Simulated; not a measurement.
Planning a run of the program on In2S3 (R-3c). The input:

```yaml
crystal:
  lattice:
    - [3.2805, 1.8939975581, 5.8566666667]
    - [-3.2805, 1.8939975581, 5.8566666667]
    - [0.0, -3.7879951162, 5.8566666667]
  atoms:
    - { symbol: In, position: [0.3554877276, 0.3554877276, 0.3554877276] }
    - { symbol: In, position: [0.1445122724, 0.1445122724, 0.1445122724] }
    - { symbol: In, position: [0.6445122724, 0.6445122724, 0.6445122724] }
    - { symbol: In, position: [0.8554877276, 0.8554877276, 0.8554877276] }
    - { symbol: S, position: [0.5471086967, 0.9528913033, 0.25] }
    - { symbol: S, position: [0.25, 0.5471086967, 0.9528913033] }
    - { symbol: S, position: [0.9528913033, 0.25, 0.5471086967] }
    - { symbol: S, position: [0.4528913033, 0.0471086967, 0.75] }
    - { symbol: S, position: [0.75, 0.4528913033, 0.0471086967] }
    - { symbol: S, position: [0.0471086967, 0.75, 0.4528913033] }
kpoints:
  mp_grid: { grid: [4, 4, 4] }
hamiltonian:
  xc: pbesol
scf:
  occupations: { method: fixed }
gw:
  n_empty_bands: 180
  ecut_chi: 51
  qp_bands: [v3, c3]
  qp_kpoints: band_edges
  screening: { model: contour_deformation }
```

```sh
dft run input.yaml --threads 3 --pin off --max-ram 92160MiB --backend cuda --events-out ev --progress --plain --runs-dir out --devices 1 --max-vram 13GiB
```

How long will it take on 1 × NVIDIA H100 80GB HBM3 (shared by 6 runs) with 3 threads of AMD EPYC 7R13 (Zen 3), shared host, and how much memory?

It took 31 s; on shared hardware allow 16 s to 63 s. Peak host memory was 1.4 GiB. The sizes that set the cost: 4243 plane waves a state, 13 irreducible k points, 224 bands summed, 175 plane waves in the screening and 7 SCF cycles.

The screening grows as filled bands × empty bands × pairs of k points, times the square of the screening basis for the matrix.

[Paths, hosts, dates, memory and timing lines, banners, echoed tables and standing remarks are left out of the program output.]

[Logs are printed without paths, hosts, clocks, repeated set-up lines and the standing remarks that a program may print on its own settings, such as how far it seeks lower states.]

[Runs of the session that timed out or met a known fault of the program may be left out.]

[Cells called generated may have been cut or substituted from an entry of the Crystallography Open Database or the Materials Project.]

[Hosts, paths, dates, database ids (printed as entryN), source tags and the programs' standing remarks are cut or masked in the printed files.]
